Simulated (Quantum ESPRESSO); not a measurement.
The Cl K edge of atom 3 in TiCl3 (P-31m), with 2 Ti at 2.43 Å (bent, 94°, site symmetry m), was computed in 2 ways: excited-electron core hole (neutral cell) and no core hole. Program and functional: Quantum ESPRESSO XSpectra, PBEsol, Lorentzian half width 0.32 eV up to 4 eV, rising linearly to 2.5 eV at 25 eV; cells of 8 atoms.

Each run is counted from its own lowest empty level or Fermi level and scaled to a mean of 1 over its first 20 eV.

```
E (eV)  run 1  run 2
  -2.0   0.04   0.06
  -1.5   0.06   0.08
  -1.0   0.09   0.12
  -0.5   0.17   0.24
   0.0   0.46   0.78
   0.5   0.55   1.08
   1.0   0.59   0.61
   1.5   1.58   1.15
   2.0   0.73   2.05
   2.5   0.27   0.59
   3.0   0.19   0.25
   3.5   0.20   0.17
   4.0   0.29   0.16
   4.5   0.49   0.23
   5.0   0.92   0.37
   5.5   1.33   0.60
   6.0   1.51   0.89
   6.5   1.60   1.13
   7.0   1.73   1.25
   7.5   1.73   1.35
   8.0   1.65   1.50
   8.5   1.49   1.63
   9.0   1.27   1.73
   9.5   1.04   1.71
  10.0   0.89   1.51
  10.5   0.81   1.25
  11.0   0.80   1.06
  11.5   0.81   0.95
  12.0   0.83   0.90
  12.5   0.85   0.88
  13.0   0.86   0.86
  13.5   0.89   0.86
  14.0   0.93   0.86
  14.5   0.98   0.88
  15.0   1.03   0.91
  15.5   1.08   0.95
  16.0   1.12   0.99
  16.5   1.15   1.03
  17.0   1.17   1.06
  17.5   1.18   1.08
  18.0   1.19   1.11
  18.5   1.19   1.12
  19.0   1.19   1.14
  19.5   1.18   1.14
  20.0   1.18   1.15
  20.5   1.17   1.15
  21.0   1.15   1.15
  21.5   1.13   1.14
  22.0   1.11   1.12
  22.5   1.09   1.10
  23.0   1.08   1.09
  23.5   1.06   1.07
  24.0   1.06   1.05
  24.5   1.05   1.04
  25.0   1.05   1.03
  25.5   1.06   1.02
  26.0   1.07   1.02
  26.5   1.08   1.02
  27.0   1.10   1.02
  27.5   1.11   1.03
  28.0   1.13   1.04
  28.5   1.14   1.05
  29.0   1.15   1.06
  29.5   1.16   1.07
  30.0   1.17   1.08
  30.5   1.18   1.09
  31.0   1.19   1.10
  31.5   1.21   1.12
  32.0   1.22   1.13
```

**Question.** Which run is which?

Run 1: excited-electron core hole (neutral cell) (area from −2 to 6 eV 4.3, main maxima 0.3 eV (0.57), 1.6 eV (1.60), 7.2 eV (1.74) and 18.2 eV (1.19)). Run 2: no core hole (area from −2 to 6 eV 4.5, main maxima 0.4 eV (1.13), 1.9 eV (2.27), 9.2 eV (1.74) and 20.4 eV (1.15)). With each curve scaled to its own mean, the area from −2 to 6 eV with the hole is 4.3 against 4.5, and the centre of weight from −1 to 20 eV moves by +0.3 eV (first and strongest maxima below 20 eV: 0.4 eV (1.13), 1.9 eV (2.27) and 9.2 eV (1.74) without the hole, 0.3 eV (0.57), 1.6 eV (1.60), 7.2 eV (1.74) and 18.2 eV (1.19) with it); the shape changes all the same, by 30 % r.m.s.

Measured cost of this study's runs, whether or not they are used above (PBEsol, TiCl3, 8 atoms, cutoff 52 Ry), on shared hosts:

| program | run | k-mesh | core hole | hardware | wall time |
| --- | --- | --- | --- | --- | --- |
| Quantum ESPRESSO's pw.x | SCF | 5×5×4 | – | 4 MPI ranks of Arm Neoverse V1 | 93 s |
| Quantum ESPRESSO's xspectra.x | a stored spectrum broadened anew | 6×6×5 | – | 1 thread of Arm Neoverse V1 | 9 s |
| Quantum ESPRESSO's pw.x | SCF | 5×5×4 | XCH | 4 MPI ranks of Arm Neoverse V1 | 87 s |
| Quantum ESPRESSO's xspectra.x | a stored spectrum broadened anew | 6×6×5 | XCH | 1 thread of Arm Neoverse V1 | 8.6 s |

Each time is that of one step. Some steps read the files of earlier runs, which need not all be listed here.

[Banner, clock and machine lines of the logs are left out without a mark of their own.]

[Logs are printed without paths, hosts, clocks, repeated set-up lines and the standing remarks that a program may print on its own settings, such as how far it seeks lower states.]

[Hosts, paths, dates, database ids (printed as entryN), source tags and the programs' standing remarks are cut or masked in the printed files.]

[Lists of maxima count a maximum above −3 eV only where it reaches 4 % of the highest in the window and stands out from its surroundings by 2 % of it (1.5 % where it reaches 55 %); shoulders and weaker maxima are passed over, and of the rest the first, up to two pre-edge ones and the few strongest are named.]

[This study's Quantum ESPRESSO runs used version 7.5.]
